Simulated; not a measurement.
# Optical spectrum of SiI2 (model structure), level by level

Settings are changed, step by step, from a base run on SiI2 (model structure). The structure is a model built here, which may or may not match a known phase.

Program: an electronic-structure code. Level of theory: DFT, PBE, plane-wave PAW, default files, scalar-relativistic, independent-particle optical response without local fields. Results are calculated unless marked as measured.

Report form: the programs' logs are mostly left out.

In doubt: masses and optical values from hybrid runs of this build are listed as unsure, which bears on optical spectra.

## Step 1: Starting point

The cell holds 3 atoms: 2 I and 1 Si. Cell: a = 4.046 Å, b = 4.046 Å, c = 30.452 Å, α = 90.0°, β = 90.0°, γ = 120.0°. All Ge replaced by Si in a single layer of GeI2. Vacuum lies along c. The height across the vacuum is the one that the program set for its solve, not the one typed.

## Step 2: Relaxation

The structure was built or cut out here, so it is relaxed before any spectrum is computed.

This step: DFT, PBE, plane-wave PAW, default files, scalar-relativistic, relaxation.

input.yaml

```yaml
crystal:
  lattice:
    - [4.04594724, 0.0, 0.0]
    - [-2.02297362, 3.50389309, 0.0]
    - [0.0, 0.0, 19.395]
  atoms:
    - { symbol: I, position: [0.0, 0.0, 0.58574132] }
    - { symbol: I, position: [0.66666667, 0.33333333, 0.41425868] }
    - { symbol: Si, position: [0.33333333, 0.66666667, 0.5] }
  periodic: [true, true, false]
kpoints:
  mp_grid: { grid: [8, 8, 1] }
scf:
  occupations: { method: fermi_dirac, width: 0.05 }
hamiltonian:
  xc: pbe
  pseudopotentials: { kind: paw }
output:
  forces: true
  stress: true
relax:
  f_tol: 0.02
  max_steps: 50
  cell: {}
```

Run with:

```bash
dft run input.yaml --threads 4 --pin off --max-ram 8192MiB --backend cpu --events-out ev --progress --plain --runs-dir out
```

Run time: 6.1 s. Hardware: 4 threads of Intel Xeon 6975P-C (Granite Rapids), shared host; peak memory 0.83 GiB; 22 s of CPU time.

With the open boundary the program solves in a cell lengthened to 30.5 Å along the normal; volumes below are of that cell.

The steps of the relaxation:

```csv
step,energy less that of the first step (eV),largest force component (eV/Å),volume (Å³)
1,0.0000,0.4794,431.70
2,-0.0749,0.1886,446.02
3,-0.0971,0.0455,456.99
4,-0.1014,0.0100,468.24
5,-0.1014,0.0008,467.37
6*,-0.1022,0.0007,467.37
```

Relaxation steps marked * repeat the geometry before them on a plane-wave basis chosen anew for their cell, so energy and pressure can jump there.

The run keeps the 12 symmetry operations that it works with, so distortions that break them were not tested.

```
cell as run  before  after  change
      a (Å)   4.046  4.210  +4.0 %
      b (Å)   4.046  4.210  +4.0 %
```

The atoms that moved most (Å, along periodic axes as changes of fractional coordinates times the final cell, across vacuum about the mean position):

| atom | dx | dy | dz | length |
| --- | --- | --- | --- | --- |
| I1 | 0.000 | 0.000 | 0.035 | 0.035 |
| I2 | 0.000 | 0.000 | -0.035 | 0.035 |

Final coordinates:

```xyz
3
Lattice="4.2098 0.0000 0.0000 -2.1049 3.6458 0.0000 0.0000 0.0000 30.4518" Properties=species:S:1:pos:R:3
I     0.0000    0.0000   11.3952
I     2.1049    1.2153    7.9998
Si    0.0000    2.4305    9.6975
```

The relaxation ends with a largest force component of 7.1e-4 eV/Å.

## Step 3: Spectrum

With the density converged, the vertical transitions are summed over the zone.

This step: DFT, PBE, plane-wave PAW, default files, scalar-relativistic, independent-particle optical response without local fields.

input.yaml

```yaml
crystal:
  lattice:
    - [4.2097777084, 0.0, 0.0]
    - [-2.1048888542, 3.6457744398, 0.0]
    - [0.0, 0.0, 18.4]
  atoms:
    - { symbol: I, position: [0.0, 0.0, 0.5922687018] }
    - { symbol: I, position: [0.6666666667, 0.3333333333, 0.4077312982] }
    - { symbol: Si, position: [0.3333333333, 0.6666666667, 0.5] }
kpoints:
  mp_grid: { grid: [7, 7, 1] }
scf:
  occupations: { method: fixed }
hamiltonian:
  xc: pbe
  pseudopotentials: { kind: paw }
output:
  optics:
    e_range: [0, 10]
    de: 0.05
    sigma: 0.15
    nscf_kmesh: { grid: [15, 15, 1] }
    bands: { spectra_wanted_up_to: 10 }
```

The job ended after 14 s (4 threads; peak memory 1.3 GiB).

This step gave:

| Item | Value |
| --- | --- |
| static polarisability along x | 5.022 Å |
| onset (0.5 % absorbance, or the direct gap if higher) | 2.104 eV |
| strongest absorbance peak | 4.024 eV |
| peak absorbance | 19.24 % |
| least direct gap on the mesh | 2.104 eV |
| bands summed | 50 |
| spectra valid up to | 14.08 eV |
| program's estimate of the k-sum error in Im epsilon | 0.06 % |
| electrons in the f-sum | 17.59 |

The absorbance of the free sheet, E ∥ x or y has structure finer than the step of the table below, so its rows give means over 0.25 eV, whole bins alone (the curve runs from 0 to 10 eV). Peaks (eV: height): 4.000: 19.2, 5.200: 14.8, 7.450: 13.9.

The absorbance of the free sheet, E ∥ x or y by photon energy; means over each step:

```
photon energy (eV)  absorbance of the free sheet, E ∥ x or y (%)
              1.50                                             0
              1.75                                        0.0186
              2.00                                          1.26
              2.25                                          5.09
              2.50                                          10.2
              2.75                                          12.0
              3.00                                          12.5
              3.25                                          16.3
              3.50                                          16.4
              3.75                                          16.3
              4.00                                          18.5
              4.25                                          15.0
              4.50                                          13.5
              4.75                                          12.7
              5.00                                          12.0
              5.25                                          13.9
              5.50                                          9.26
              5.75                                          3.87
              6.00                                          3.03
              6.25                                          3.34
              6.50                                          3.30
              6.75                                          3.76
              7.00                                          4.89
              7.25                                          9.00
              7.50                                          13.2
              7.75                                          11.2
              8.00                                          11.4
              8.25                                          10.2
              8.50                                          7.94
              8.75                                          6.95
              9.00                                          6.78
              9.25                                          6.87
              9.50                                          7.15
              9.75                                          7.37
```

## Step 4: Coarser mesh, 6×6×1

A change of the response mesh tests the sum over the zone.

input.yaml, as its differences from that of step 3:

```diff
@@ -21,3 +21,3 @@
     sigma: 0.15
-    nscf_kmesh: { grid: [15, 15, 1] }
+    nscf_kmesh: { grid: [6, 6, 1] }
     bands: { spectra_wanted_up_to: 10 }
```

Run time: 6.2 s. Hardware: 4 threads; peak memory 0.93 GiB.

Numbers from this step:

```
onset (0.5 % absorbance, or the direct gap if higher) : 2.137 eV
peak absorbance                                       : 19.25 %
least direct gap on the mesh                          : 2.137 eV
spectra valid up to                                   : 14.07 eV
program's estimate of the k-sum error in Im epsilon   : 0.15 %
electrons in the f-sum                                : 17.61
```

The absorbance of the free sheet has structure finer than the step of the table below, so its rows give means over 0.5 eV, whole bins alone (the curve runs from 0 to 10 eV). Peaks (eV: height): base run 4.00: 19.2, 5.20: 14.8, 7.45: 13.9; coarser mesh, 6×6×1 4.00: 19.2, 5.20: 14.8, 7.45: 13.9.

The runs together. The absorbance of the free sheet by photon energy; means over each step:

```csv
photon energy (eV),base run (%),"coarser mesh, 6×6×1 (%)"
1.5,1.7e-4,1.7e-4
2.0,1.67,1.67
2.5,9.69,9.68
3.0,13.0,13.0
3.5,16.5,16.5
4.0,17.4,17.4
4.5,13.5,13.5
5.0,12.6,12.6
5.5,9.13,9.13
6.0,3.09,3.10
6.5,3.38,3.39
7.0,5.22,5.23
7.5,12.2,12.2
8.0,11.2,11.2
8.5,8.14,8.15
9.0,6.78,6.79
9.5,7.13,7.13
```

The static polarisability stays at 5.02 Å, the least direct gap goes from 2.10 to 2.14 eV, the onset goes from 2.10 to 2.14 eV and the strongest peak stays at 4.02 eV, in 45 % of the base run's time.

## Step 5: Scissors of 0.8 eV

The gap is opened by hand; the transitions move up and the static response falls.

input.yaml, as its differences from that of step 4:

```diff
@@ -21,3 +21,4 @@
     sigma: 0.15
-    nscf_kmesh: { grid: [6, 6, 1] }
+    scissors: 0.8
+    nscf_kmesh: { grid: [15, 15, 1] }
     bands: { spectra_wanted_up_to: 10 }
```

Run time: 13 s. Hardware: 4 threads; peak memory 1.3 GiB; 50 s of CPU time.

Numbers from this step:

```
static polarisability along x                         : 4.137 Å
onset (0.5 % absorbance, or the direct gap if higher) : 2.904 eV
strongest absorbance peak                             : 4.822 eV
peak absorbance                                       : 22.11 %
least direct gap on the mesh                          : 2.904 eV
bands summed                                          : 47
spectra valid up to                                   : 13.82 eV
program's estimate of the k-sum error in Im epsilon   : 0.06 %
electrons in the f-sum                                : 17.19
```

The absorbance of the free sheet has structure finer than the step of the table below, so its rows give means over 0.25 eV, whole bins alone (the curve runs from 0 to 10 eV). Peaks (eV: height): base run 4.000: 19.2, 5.200: 14.8, 7.450: 13.9; scissors of 0.8 eV 4.800: 22.0, 6.000: 16.7, 8.250: 15.1.

The runs together. The absorbance of the free sheet by photon energy; means over each step:

```csv
photon energy (eV),base run (%),scissors of 0.8 eV (%)
1.50,0,0
1.75,0.0186,0
2.00,1.26,0
2.25,5.09,0
2.50,10.2,0.00704
2.75,12.0,1.01
3.00,12.5,5.73
3.25,16.3,11.7
3.50,16.4,15.0
3.75,16.3,14.8
4.00,18.5,18.7
4.25,15.0,19.7
4.50,13.5,18.9
4.75,12.7,21.0
5.00,12.0,18.4
5.25,13.9,15.4
5.50,9.26,14.9
5.75,3.87,13.3
6.00,3.03,15.8
6.25,3.34,11.7
6.50,3.30,5.26
6.75,3.76,3.38
7.00,4.89,3.68
7.25,9.00,3.72
7.50,13.2,4.00
7.75,11.2,5.08
8.00,11.4,8.51
8.25,10.2,14.3
8.50,7.94,12.5
8.75,6.95,12.3
9.00,6.78,11.6
9.25,6.87,9.00
9.50,7.15,7.68
9.75,7.37,7.32
```

The static polarisability goes from 5.02 to 4.14 Å, the least direct gap goes from 2.10 to 2.90 eV, the onset goes from 2.10 to 2.90 eV and the strongest peak goes from 4.02 to 4.82 eV, at about the same cost.

## Step 6: A changed input

In this try the input is made faulty on purpose, to show what that does.

input.yaml, as its differences from that of step 5:

```diff
@@ -13,2 +13,4 @@
   occupations: { method: fixed }
+  n_extra_bands: 1
+  max_iter: 60
 hamiltonian:
@@ -21,4 +23,3 @@
     sigma: 0.15
-    scissors: 0.8
     nscf_kmesh: { grid: [15, 15, 1] }
-    bands: { spectra_wanted_up_to: 10 }
+    bands: scf
```

The job ended after 7.6 s (4 threads; peak memory 0.82 GiB).

The run finished. A setting was moved off its sound value on purpose, so it serves as a test and not as the result.

The fault put into the input: too few empty bands for the window (output.optics.bands = "scf" and scf.n_extra_bands = 1).

The base run's input doesn't have this fault.

The static polarisability goes from 5.02 to 2.45 Å and the least direct gap stays at 2.10 eV, in 55 % of the base run's time.

The runs together. Table of absorbance of the free sheet by photon energy; read off at these points:

| photon energy (eV) | sound run (%) | this run (%) |
| --- | --- | --- |
| 1.00 | 0 | 0 |
| 1.50 | 0 | 2.9e-8 |
| 2.00 | 0.973 | - |
| 2.50 | 10.5 | - |
| 3.00 | 12.3 | - |
| 3.35 | 17.5 | - |
| 3.50 | 16.2 | - |
| 4.00 | 19.2 | - |
| 4.50 | 13.5 | - |
| 5.00 | 11.4 | - |
| 5.20 | 14.8 | - |
| 5.50 | 9.46 | - |
| 6.00 | 3.05 | - |
| 6.50 | 3.26 | - |
| 7.00 | 4.75 | - |
| 7.50 | 13.8 | - |
| 8.00 | 11.6 | - |
| 8.50 | 7.84 | - |
| 9.00 | 6.81 | - |
| 9.50 | 7.15 | - |
| 10.00 | 8.08 | - |

## Step 7: Functional LDA

Another local or semilocal functional on the same cell shows how much of the result is the choice of functional.

This step: DFT, LDA, plane-wave PAW, default files, scalar-relativistic, independent-particle optical response without local fields.

input.yaml, as its differences from that of step 6:

```diff
@@ -13,6 +13,4 @@
   occupations: { method: fixed }
-  n_extra_bands: 1
-  max_iter: 60
 hamiltonian:
-  xc: pbe
+  xc: lda
   pseudopotentials: { kind: paw }
@@ -24,2 +22,2 @@
     nscf_kmesh: { grid: [15, 15, 1] }
-    bands: scf
+    bands: { spectra_wanted_up_to: 10 }
```

It took 16 s on 4 threads; peak memory 1.3 GiB.

Read-outs, printed or worked out from the files:

* static polarisability along x: 5.125 Å
* onset (0.5 % absorbance, or the direct gap if higher): 2.070 eV
* strongest absorbance peak: 3.950 eV
* peak absorbance: 19.55 %
* least direct gap on the mesh: 2.070 eV
* bands summed: 50
* spectra valid up to: 14.15 eV
* electrons in the f-sum: 17.61

The absorbance of the free sheet has structure finer than the step of the table below, so its rows give means over 0.25 eV, whole bins alone (the curve runs from 0 to 10 eV). Peaks (eV: height): base run 4.000: 19.2, 5.200: 14.8, 7.450: 13.9; functional LDA 3.950: 19.5, 5.200: 14.5, 7.350: 14.7.

The runs together. Absorbance of the free sheet against photon energy; means over each step:

```
photon energy (eV)  base run (%)  functional LDA (%)
              1.50             0                   0
              1.75        0.0186              0.0402
              2.00          1.26                1.61
              2.25          5.09                5.08
              2.50          10.2                10.1
              2.75          12.0                12.4
              3.00          12.5                13.8
              3.25          16.3                17.0
              3.50          16.4                16.6
              3.75          16.3                17.2
              4.00          18.5                18.5
              4.25          15.0                14.1
              4.50          13.5                13.2
              4.75          12.7                12.2
              5.00          12.0                12.3
              5.25          13.9                13.5
              5.50          9.26                8.74
              5.75          3.87                3.38
              6.00          3.03                3.00
              6.25          3.34                3.42
              6.50          3.30                3.51
              6.75          3.76                3.95
              7.00          4.89                5.22
              7.25          9.00                11.9
              7.50          13.2                13.1
              7.75          11.2                10.9
              8.00          11.4                11.1
              8.25          10.2                9.46
              8.50          7.94                7.31
              8.75          6.95                6.44
              9.00          6.78                6.79
              9.25          6.87                7.38
              9.50          7.15                7.43
              9.75          7.37                7.49
```

The static polarisability goes from 5.02 to 5.13 Å, the least direct gap goes from 2.10 to 2.07 eV, the onset goes from 2.10 to 2.07 eV and the strongest peak goes from 4.02 to 3.95 eV, at about the same cost.

## Step 8: Hybrid HSE06

A hybrid functional mixes in exact exchange, which opens the gap towards quasiparticle values at a higher cost.

This step: DFT, HSE06, plane-wave PAW, default files, scalar-relativistic, independent-particle optical response without local fields.

input.yaml, as its differences from that of step 7:

```diff
@@ -10,7 +10,8 @@
 kpoints:
-  mp_grid: { grid: [7, 7, 1] }
+  mp_grid: { grid: [4, 4, 1] }
 scf:
   occupations: { method: fixed }
+  n_extra_bands: 16
 hamiltonian:
-  xc: lda
+  xc: hse06
   pseudopotentials: { kind: paw }
@@ -21,3 +22,3 @@
     sigma: 0.15
-    nscf_kmesh: { grid: [15, 15, 1] }
-    bands: { spectra_wanted_up_to: 10 }
+    nscf_kmesh: { grid: [6, 6, 1] }
+    bands: scf
```

The job ended after 2.9 min (4 threads; peak memory 2.1 GiB; 11 min of CPU time).

Numbers from this step:

```
static polarisability along x : 3.817 Å
least direct gap on the mesh  : 2.803 eV
bands summed                  : 35
spectra valid up to           : 7.669 eV
electrons in the f-sum        : 16.87
```

The sum runs over mesh points 0.29 Å⁻¹ apart with no interpolation, so peaks are partly noise of the mesh and static values carry its error.

The runs together. The absorbance of the free sheet by photon energy; read off at these points:

```csv
photon energy (eV),base run (%),hybrid HSE06 (%)
1.500,0,0
1.750,0.00245,0
2.000,0.973,0
2.250,4.99,0
2.500,10.5,0.127
2.750,12.0,6.76
3.000,12.3,2.05
3.250,16.6,18.8
3.350,17.5,19.8
3.500,16.2,10.0
3.750,16.1,4.57
4.000,19.2,23.0
4.100,18.4,26.3
4.250,14.6,19.5
4.500,13.5,9.93
4.750,12.8,20.1
4.850,11.9,23.9
5.000,11.4,15.1
5.200,14.8,6.67
5.250,14.6,7.47
5.500,9.46,11.3
5.750,3.41,17.4
6.000,3.05,16.5
6.250,3.38,18.3
6.500,3.26,7.83
6.750,3.73,1.80
7.000,4.75,4.62
7.250,8.70,1.29
7.450,13.9,0.689
7.500,13.8,0.896
7.750,10.9,-
8.000,11.6,-
8.250,10.3,-
8.500,7.84,-
8.750,6.92,-
9.000,6.81,-
9.250,6.84,-
9.500,7.15,-
9.750,7.32,-
10.000,8.08,-
```

The static polarisability goes from 5.02 to 3.82 Å and the least direct gap goes from 2.10 to 2.80 eV, at 13 times the base run's time. Part of this change is the error of a sum at mesh points without interpolation, not the method.

## Step 9: Runs side by side

Missteps, static runs and runs along another axis are left out of this table.

Times are for 4 threads of Intel Xeon 6975P-C (Granite Rapids), shared host. Results by setting:

```
no.                             run  static polarisability along x (Å)  least direct gap on the mesh (eV)     time  memory (GiB)
  1                        spectrum                              5.022                              2.104     14 s           1.3
  2             coarser mesh, 6×6×1                              5.022                              2.137    6.2 s          0.93
  3              scissors of 0.8 eV                              4.137                              2.904     13 s           1.3
  4                  functional LDA                              5.125                              2.070     16 s           1.3
  5  hybrid HSE06 (k not converged)                              3.817                              2.803  2.9 min           2.1
```

## Step 10: Summary of results

```json
{
 "static polarisability along x": "5.02 Å",
 "onset (0.5 % absorbance, or the direct gap if higher)": "2.10 eV",
 "strongest absorbance peak": "4.02 eV",
 "peak absorbance": "19.2 %"
}
```

The static polarisability, missteps apart, moves most in “hybrid HSE06” (-24 %, partly through the sum over k), “scissors of 0.8 eV” (-18 %) and “functional LDA” (+2 %). It changes by under 1 % in “coarser mesh, 6×6×1”. Lines 0.15 eV wide carry a tail of absorption under the direct gap, past the threshold already at 1.96 eV. Across the runs of step 9 the static polarisability along x runs from 3.82 Å (hybrid HSE06 (k not converged)) to 5.13 Å (functional LDA), while the wall time spans a factor of 29. Excitons and phonon-assisted transitions are missing, and so are local fields; PBE gaps are as a rule too small, which pulls the onset down and the polarisability up. In the base run ε includes the program's bounded estimate of what the bands above those summed add. Spin-orbit coupling is left out although heavy atoms are present. In the base run the cell is 18.4 Å high, and the in-plane polarisability is (ε − 1) times that height over 4π; a run in another cell uses its own height.

[Logs are printed without paths, hosts, clocks, repeated set-up lines and the standing remarks that a program may print on its own settings, such as how far it seeks lower states.]

[Hosts, paths, dates, database ids (printed as entryN), source tags and the programs' standing remarks are cut or masked in the printed files.]
